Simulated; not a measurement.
# PbO (Litharge): convergence and level of theory in optics

Settings are changed, step by step, from a base run on PbO (Litharge). The cell comes from an older database entry, whose edges can differ from later determinations, mostly by under a per cent.

Main program and level: unnamed code; DFT, PBE, plane-wave PAW, default files, scalar-relativistic, independent-particle optical response without local fields.

The database entry behind the starting cell differs from later determinations by our own check (an axis about 0.4 % long against later determinations), so it need not match the best structure at ambient conditions.

In doubt: masses and optical values from hybrid runs of this build are listed as unsure, which bears on optical spectra.

## 1. Starting point

Symmetry: P4/nmm, No. 129, tetragonal system. The conventional cell has a = 3.990 Å, b = 3.990 Å, c = 5.010 Å, α = 90.00°, β = 90.00°, γ = 90.00°. Pb has 4 O at 2.33 Å nearest. Nearest to O lie 4 Pb at 2.33 Å. Farther neighbours and most contacts between anions are not listed.

Structure file:

```cif
data_structure
_symmetry_space_group_name_H-M 'P 1'
_symmetry_Int_Tables_number 1
_cell_length_a 3.9900
_cell_length_b 3.9900
_cell_length_c 5.0100
_cell_angle_alpha 90.000
_cell_angle_beta 90.000
_cell_angle_gamma 90.000
_cell_volume 79.76
loop_
_atom_site_label
_atom_site_type_symbol
_atom_site_fract_x
_atom_site_fract_y
_atom_site_fract_z
_atom_site_occupancy
Pb1 Pb 0.50000 0.00000 0.76000 1
Pb2 Pb 0.00000 0.50000 0.24000 1
O3 O 0.50000 0.50000 0.00000 1
O4 O 0.00000 0.00000 0.00000 1
```

## 2. Spectrum

The spectrum is a sum over vertical transitions between filled and empty bands at the fixed density, so many empty bands are needed.

Input file input.yaml:

```yaml
crystal:
  lattice:
    - [3.99, 0.0, 0.0]
    - [0.0, 3.99, 0.0]
    - [0.0, 0.0, 5.01]
  atoms:
    - { symbol: Pb, position: [0.5, 0.0, 0.76] }
    - { symbol: Pb, position: [0.0, 0.5, 0.24] }
    - { symbol: O, position: [0.5, 0.5, 0.0] }
    - { symbol: O, position: [0.0, 0.0, 0.0] }
kpoints:
  mp_grid: { grid: [6, 6, 5] }
scf:
  occupations: { method: fixed }
hamiltonian:
  xc: pbe
  pseudopotentials: { kind: paw }
output:
  optics:
    e_range: [0, 20]
    de: 0.05
    sigma: 0.1
    nscf_kmesh: { grid: [8, 8, 6] }
    bands: { spectra_wanted_up_to: 20 }
```

Run with:

```sh
> dft run input.yaml --threads 4 --pin off --max-ram 8192MiB --backend cpu --events-out ev --progress --plain --runs-dir out
```

Numbers of over 12 decimals in the logs are rounded to 6 here.

Output:

```text
[...]
Crystal: 4 atoms, lattice volume = 79.760 Å³
Basis set: ecut = 420 eV, 1569 PW (Γ)
Bands: 24, of which v1, the nominal top of the filled ones, is band 20 counted from 1 (19 counted from 0)
[...]
Space group: P4/nmm (ITA 129), of the structure as read, at distance tolerance 4.3e-5 Å
k-points: 30 of 180
[...]
preconditioner: auto → Resta (q_TF=auto, 2.432 Å⁻¹)  ε∞=4.0  [insulator: Δε(μ)=1.148 eV  Ē_g=15.281 eV  n_scr=18 (ndim 8)  ℏωp=26.3 eV  f_vac=0.035  ε∞_Penn≈4.0]
[...]
SCF 1 converged in 9 iterations: F = -24947.070484 eV  dr2 = 7.85e-12
[...]
SCF converged after 9 iterations
Free energy (F): -24947.070484 eV
[...]
Fermi energy:    8.472503 eV
[...]
(head of the table of spectra)
# eps_inf(xx yy zz) = 7.386735 7.386735 6.738391
# eps_inf_bands = all
# eps_inf_summed_bands(xx yy zz) = 7.297949 7.297949 6.646019
# eps_inf_completed(xx yy zz) = 7.386735 7.386735 6.738391
# k_sum = mesh_cells
# eps2_relative_error = 0.0005
# eps_inf_relative_error = 0.0038
# f_sum_n_eff(xx yy zz) = 32.847592 32.847592 32.447846 of n_electrons = 40.000000
# f_sum_n_eff_momentum_only(xx yy zz) = 20.447995 20.447995 20.332361
# n_bands = 62
# n_bands_set_by = photon_energy
# valid_up_to_ev = 29.629685
# evaluated_top_ev = 52.550000
# all_electron_strengths = true
# band_completion = completed
# lanczos_steps = 7
# wanted_up_to_ev = 20.000000
# change_inside_cells = 0.0007 (estimated)
```

The job ended after 23 s (4 threads of Arm Neoverse V2, shared host; peak memory 1.1 GiB).

This step gave:

* electronic dielectric constant ε∞, mean over x, y and z (by symmetry where fewer were run): 7.171
* absorption onset, first axis (α over 10⁴ cm⁻¹, or the direct gap if that lies higher): 2.142 eV
* main peak of Im epsilon, first axis: 3.761 eV
* photocurrent from vertical transitions in a film 500 nm thick on a perfect mirror (two passes), AM1.5G, no front reflection, all carriers collected: 11.33 mA/cm²
* least direct gap on the mesh: 2.110 eV
* bands summed: 62
* spectra valid up to: 29.63 eV
* program's estimate of the k-sum error in Im epsilon: 0.05 %
* electrons in the f-sum: 32.85

The Im ε has structure finer than the step of the table below, so its rows give means over 1 eV, whole bins alone (the curve runs from 0 to 20 eV). Peaks (eV: height): E ∥ x or y 3.8: 15.9; E ∥ z 4.5: 15.6, 7.1: 7.01.

Table of Im ε by photon energy; means over each step:

```
photon energy (eV)  E ∥ x or y  E ∥ z
                 1           0      0
                 2       0.259  0.131
                 3        3.92   3.52
                 4        13.3   10.0
                 5        7.48   8.23
                 6        5.82   4.96
                 7        4.77   5.59
                 8        2.51   2.48
                 9        2.54   1.62
                10        2.85   2.04
                11        1.62   2.47
                12       0.899   1.14
                13       0.870  0.910
                14        1.13  0.680
                15        1.50   1.29
                16        1.12  0.781
                17       0.769  0.580
                18       0.881  0.756
                19       0.914   1.18
```

## 3. Base functional on a coarse mesh, 5×5×4

A hybrid is affordable only on a coarse mesh and without interpolation, so the base functional is run as a yardstick in that way too.

input.yaml, the sections that differ from step 2:

```yaml
kpoints:
  mp_grid: { grid: [4, 4, 3] }
scf:
  occupations: { method: fixed }
  n_extra_bands: 16
output:
  optics:
    e_range: [0, 12]
    de: 0.05
    sigma: 0.2
    nscf_kmesh: { grid: [5, 5, 4] }
    kdotp_interpolation: "off"
    bands: scf
# crystal, hamiltonian: as in step 2
```

Output:

```text
[...]
Crystal: 4 atoms, lattice volume = 79.760 Å³
Basis set: ecut = 420 eV, 1569 PW (Γ)
Bands: 36, of which v1, the nominal top of the filled ones, is band 20 counted from 1 (19 counted from 0)
[...]
k-points: 12 of 48
[...]
SCF 1 converged in 9 iterations: F = -24947.066220 eV  dr2 = 3.68e-12
[...]
SCF converged after 9 iterations
Free energy (F): -24947.066220 eV
[...]
Fermi energy:    8.473503 eV
[...]
(head of the table of spectra)
# eps_inf(xx yy zz) = 7.106555 7.106555 6.446375
# eps_inf_bands = summed_by_request
# eps_inf_summed_bands(xx yy zz) = 7.106555 7.106555 6.446375
# k_sum = mesh_points (output.optics.kdotp_interpolation: off)
# eps_inf_relative_error = 0.0117
# f_sum_n_eff(xx yy zz) = 18.127838 18.127838 17.364234 of n_electrons = 40.000000
# f_sum_n_eff_momentum_only(xx yy zz) = 13.780662 13.780662 13.243249
# n_bands = 36
# valid_up_to_ev = 15.590058
# evaluated_top_ev = 38.500000
# all_electron_strengths = true
```

It took 2 s on 4 threads; peak memory 0.32 GiB.

Read-outs, printed or worked out from the files:

```
electronic dielectric constant ε∞, mean over x, y and z (by symmetry where fewer were run) : 6.886
least direct gap on the mesh                                                               : 2.428 eV
bands summed                                                                               : 36
spectra valid up to                                                                        : 15.59 eV
electrons in the f-sum                                                                     : 18.13
```

The sum runs over mesh points 0.31 Å⁻¹ apart with no interpolation, so peaks are partly noise of the mesh and static values carry its error.

The runs together, line E ∥ x or y. Im ε, E ∥ x or y against photon energy; read off at these points:

```csv
photon energy (eV),base run,"base functional on a coarse mesh, 5×5×4"
1.50,0,0
2.00,0.0169,0
2.50,0.901,0.197
3.00,2.93,4.96
3.50,9.44,8.20
3.75,15.9,14.9
3.85,15.0,16.9
4.00,14.0,14.8
4.50,11.4,9.57
5.00,6.48,6.33
5.50,5.77,5.55
6.00,5.66,6.36
6.50,6.49,6.50
6.60,6.73,7.07
7.00,4.64,6.25
7.50,2.94,1.57
8.00,2.35,3.73
8.50,2.49,2.60
9.00,2.46,2.32
9.50,2.35,2.67
10.00,2.97,3.04
10.15,3.36,3.24
10.50,2.47,2.42
11.00,1.51,1.34
11.50,1.03,0.975
12.00,0.882,0.753
12.50,0.841,-
13.00,0.841,-
13.50,1.04,-
14.00,1.01,-
14.50,1.52,-
15.00,1.46,-
15.50,1.40,-
16.00,1.07,-
16.50,0.927,-
17.00,0.713,-
17.50,0.693,-
18.00,0.944,-
18.50,0.960,-
19.00,0.954,-
19.50,0.793,-
20.00,0.610,-
```

ε∞ goes from 7.17 to 6.89 and the least direct gap goes from 2.11 to 2.43 eV, in 8.6 % of the base run's time. The lines are 0.2 eV wide here and 0.1 eV there, which moves peaks by itself. This run lacks the estimate for the higher bands; the summed bands alone gave 7.08 in the other.

## 4. Hybrid HSE06

A hybrid functional mixes in exact exchange, which opens the gap towards quasiparticle values at a higher cost.

This step: DFT, HSE06, plane-wave PAW, default files, scalar-relativistic, independent-particle optical response without local fields.

input.yaml, as its differences from that of step 3:

```diff
@@ -16,3 +16,3 @@
 hamiltonian:
-  xc: pbe
+  xc: hse06
   pseudopotentials: { kind: paw }
@@ -24,3 +24,2 @@
     nscf_kmesh: { grid: [5, 5, 4] }
-    kdotp_interpolation: "off"
     bands: scf
```

Output:

```text
[...]
Crystal: 4 atoms, lattice volume = 79.760 Å³
Basis set: ecut = 420 eV, 1569 PW (Γ)
Bands: 36, of which v1, the nominal top of the filled ones, is band 20 counted from 1 (19 counted from 0)
[...]
k-points: 12 of 48
[...]
SCF 4 converged in 3 iterations: F = -24953.574227 eV  dr2 = 6.19e-12
[...]
Free energy (F): -24953.574227 eV
[...]
Fermi energy:    7.958244 eV
[...]
(head of the table of spectra)
# eps_inf(xx yy zz) = 5.476369 5.476369 5.041257
# eps_inf_bands = summed_by_request
# eps_inf_summed_bands(xx yy zz) = 5.476369 5.476369 5.041257
# k_sum = mesh_points (a hybrid's exchange is known at the k-points alone)
# f_sum_n_eff(xx yy zz) = 19.881781 19.881781 18.981826 of n_electrons = 40.000000
# f_sum_n_eff_momentum_only(xx yy zz) = 12.078946 12.078946 11.592273
# n_bands = 36
# valid_up_to_ev = 13.755153
# evaluated_top_ev = 41.850000
# all_electron_strengths = true
```

Run time: 5.6 min. Hardware: 4 threads; peak memory 1.1 GiB.

This step gave:

| Quantity | Value |
| --- | --- |
| electronic dielectric constant ε∞, mean over x, y and z (by symmetry where fewer were run) | 5.331 |
| centre of weight of the strongest loss peak in the window | 9.826 eV |
| least direct gap on the mesh | 3.290 eV |
| spectra valid up to | 13.76 eV |
| electrons in the f-sum | 19.88 |

The sum runs over mesh points 0.31 Å⁻¹ apart with no interpolation, so peaks are partly noise of the mesh and static values carry its error.

The Im ε, E ∥ x or y has structure finer than the step of the table below, so its rows give means over 0.25 eV, whole bins alone (the curve runs from 0 to 12 eV). Peaks (eV: height): yardstick 3.850: 16.9, 4.300: 16.7, 6.600: 7.07, 8.050: 3.90; hybrid HSE06 4.800: 16.7, 7.950: 6.45.

The runs together, line E ∥ x or y. Table of Im ε, E ∥ x or y by photon energy; means over each step:

| photon energy (eV) | yardstick | hybrid HSE06 |
| --- | --- | --- |
| 2.00 | 0 | 0 |
| 2.25 | 0.00481 | 0 |
| 2.50 | 0.298 | 0 |
| 2.75 | 2.26 | 0 |
| 3.00 | 4.78 | 0 |
| 3.25 | 5.84 | 0.00535 |
| 3.50 | 8.48 | 0.438 |
| 3.75 | 14.6 | 3.00 |
| 4.00 | 15.1 | 3.31 |
| 4.25 | 15.7 | 3.69 |
| 4.50 | 10.1 | 7.53 |
| 4.75 | 7.05 | 15.0 |
| 5.00 | 6.45 | 11.6 |
| 5.25 | 5.07 | 10.6 |
| 5.50 | 5.53 | 8.41 |
| 5.75 | 6.16 | 5.64 |
| 6.00 | 6.35 | 5.58 |
| 6.25 | 6.15 | 5.99 |
| 6.50 | 6.43 | 5.53 |
| 6.75 | 6.87 | 4.84 |
| 7.00 | 5.95 | 3.75 |
| 7.25 | 2.61 | 2.43 |
| 7.50 | 1.59 | 5.19 |
| 7.75 | 1.99 | 6.32 |
| 8.00 | 3.54 | 6.25 |
| 8.25 | 2.99 | 4.71 |
| 8.50 | 2.62 | 4.43 |
| 8.75 | 2.76 | 2.11 |
| 9.00 | 2.26 | 1.39 |
| 9.25 | 1.68 | 2.39 |
| 9.50 | 2.61 | 3.09 |
| 9.75 | 3.05 | 2.37 |
| 10.00 | 3.05 | 2.45 |
| 10.25 | 3.33 | 2.62 |
| 10.50 | 2.44 | 2.25 |
| 10.75 | 1.38 | 2.15 |
| 11.00 | 1.37 | 2.08 |
| 11.25 | 1.55 | 2.91 |
| 11.50 | 1.06 | 3.07 |
| 11.75 | 1.16 | 3.04 |

Against “base functional on a coarse mesh, 5×5×4”: ε∞ goes from 6.89 to 5.33 and the least direct gap goes from 2.43 to 3.29 eV, at 167 times that run's time.

## 5. Functional LDA

The cell stays as it is, so only the potential changes with the functional.

This step: DFT, LDA, plane-wave PAW, default files, scalar-relativistic, independent-particle optical response without local fields.

Input file input.yaml:

```yaml
crystal:
  lattice:
    - [3.99, 0.0, 0.0]
    - [0.0, 3.99, 0.0]
    - [0.0, 0.0, 5.01]
  atoms:
    - { symbol: Pb, position: [0.5, 0.0, 0.76] }
    - { symbol: Pb, position: [0.0, 0.5, 0.24] }
    - { symbol: O, position: [0.5, 0.5, 0.0] }
    - { symbol: O, position: [0.0, 0.0, 0.0] }
kpoints:
  mp_grid: { grid: [6, 6, 5] }
scf:
  occupations: { method: fixed }
hamiltonian:
  xc: lda
  pseudopotentials: { kind: paw }
output:
  optics:
    e_range: [0, 20]
    de: 0.05
    sigma: 0.1
    nscf_kmesh: { grid: [8, 8, 6] }
    bands: { spectra_wanted_up_to: 20 }
```

Output:

```text
[...]
Crystal: 4 atoms, lattice volume = 79.760 Å³
Basis set: ecut = 420 eV, 1569 PW (Γ)
Bands: 24, of which v1, the nominal top of the filled ones, is band 20 counted from 1 (19 counted from 0)
[...]
k-points: 30 of 180
[...]
SCF 1 converged in 10 iterations: F = -24314.533109 eV  dr2 = 2.67e-12
[...]
SCF converged after 10 iterations
Free energy (F): -24314.533109 eV
[...]
Fermi energy:    8.024859 eV
[...]
(head of the table of spectra)
# eps_inf(xx yy zz) = 7.606547 7.606547 6.935414
# eps_inf_bands = all
# eps_inf_summed_bands(xx yy zz) = 7.517557 7.517557 6.842730
# eps_inf_completed(xx yy zz) = 7.606547 7.606547 6.935414
# k_sum = mesh_cells
# eps2_relative_error = 0.0004
# eps_inf_relative_error = 0.0038
# f_sum_n_eff(xx yy zz) = 32.852956 32.852956 32.447198 of n_electrons = 40.000000
# f_sum_n_eff_momentum_only(xx yy zz) = 20.541317 20.541317 20.422540
# n_bands = 62
# n_bands_set_by = photon_energy
# valid_up_to_ev = 29.462551
# evaluated_top_ev = 52.200000
# all_electron_strengths = true
# band_completion = completed
# lanczos_steps = 7
# wanted_up_to_ev = 20.000000
# change_inside_cells = 0.0006 (estimated)
```

The job ended after 24 s (4 threads; peak memory 1.1 GiB; 90 s of CPU time).

Numbers from this step:

| Quantity | Value |
| --- | --- |
| electronic dielectric constant ε∞, mean over x, y and z (by symmetry where fewer were run) | 7.383 |
| absorption onset, first axis (α over 10⁴ cm⁻¹, or the direct gap if that lies higher) | 2.074 eV |
| main peak of Im epsilon, first axis | 3.697 eV |
| photocurrent from vertical transitions in a film 500 nm thick on a perfect mirror (two passes), AM1.5G, no front reflection, all carriers collected | 12.61 mA/cm² |
| least direct gap on the mesh | 2.044 eV |
| bands summed | 62 |
| spectra valid up to | 29.46 eV |
| program's estimate of the k-sum error in Im epsilon | 0.04 % |
| electrons in the f-sum | 32.85 |

The runs together, line E ∥ x or y. Im ε, E ∥ x or y against photon energy; read off at these points:

```
photon energy (eV)  base run  functional LDA
              1.50         0               0
              2.00    0.0169          0.0946
              2.50     0.901            1.01
              3.00      2.93            3.63
              3.50      9.44            11.6
              3.70      15.2            16.3
              3.75      15.9            15.9
              4.00      14.0            13.7
              4.50      11.4            10.6
              5.00      6.48            6.26
              5.50      5.77            5.77
              6.00      5.66            6.76
              6.50      6.49            6.93
              6.60      6.73            6.63
              7.00      4.64            4.29
              7.50      2.94            2.89
              8.00      2.35            2.32
              8.50      2.49            2.67
              9.00      2.46            2.25
              9.50      2.35            2.55
             10.00      2.97            3.45
             10.15      3.36            3.13
             10.50      2.47            2.32
             11.00      1.51            1.52
             11.50      1.03           0.991
             12.00     0.882           0.879
             12.50     0.841           0.781
             13.00     0.841           0.897
             13.50      1.04            1.02
             14.00      1.01            1.08
             14.50      1.52            1.58
             15.00      1.46            1.53
             15.50      1.40            1.37
             16.00      1.07            1.08
             16.50     0.927           0.917
             17.00     0.713           0.717
             17.50     0.693           0.749
             18.00     0.944           0.991
             18.50     0.960           0.971
             19.00     0.954           0.912
             19.50     0.793           0.656
             20.00     0.610           0.590
```

ε∞ goes from 7.17 to 7.38, the least direct gap goes from 2.11 to 2.04 eV, the onset goes from 2.14 to 2.07 eV and the main peak goes from 3.76 to 3.70 eV, at about the same cost.

[end of part 1 of 2]

[Logs are printed without paths, hosts, clocks, repeated set-up lines and the standing remarks that a program may print on its own settings, such as how far it seeks lower states.]

[Hosts, paths, dates, database ids (printed as entryN), source tags and the programs' standing remarks are cut or masked in the printed files.]
